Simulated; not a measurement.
Records of electronic-structure calculations.

### NbC (Niobocarbide, Fm-3m): relaxing the cell for a phonon run

Symmetry: Fm-3m, No. 225, cubic system. Conventional cell: a = 4.450 Å, b = 4.450 Å, c = 4.450 Å, α = 90.00°, β = 90.00°, γ = 90.00°. Nearest to Nb lie 6 C at 2.22 Å. Nearest to C lie 6 Nb at 2.22 Å. Farther neighbours are not listed.

| Property | Result |
| --- | --- |
| method | DFT PBEsol, scalar-relativistic, plane waves, PAW; PAW set soft_1 |
| program | unnamed code |
| settings of one run | cutoff 420 eV, 16×16×16 k-mesh, Methfessel-Paxton occupations, smearing width 0.2 eV, PAW set soft 1 |
| cost | 3 runs, 17 s in all on 4 threads of Intel Xeon Platinum 8488C (Sapphire Rapids), shared host (the runs of this entry) |
| notes | The runs are without spin polarisation, although the cell has an odd electron count. The PAW files were made for PBE and serve the other functionals too. |
| space group after relaxation (within 0.01 Å) | Fm-3m |
| lattice constant a | 4.450 Å |
| lattice constant b | 4.450 Å |
| lattice constant c | 4.450 Å |
| volume per atom | 11.0 Å³ |

The forces vanish by symmetry and the pressure is 0.007 GPa, within the tolerances set. The cell now holds 11.01 Å³/atom. The relaxation keeps the symmetry of its start, so it says nothing on stability against lower symmetry.

[Hosts, paths, dates, database ids (printed as entryN), source tags and the programs' standing remarks are cut or masked in the printed files.]
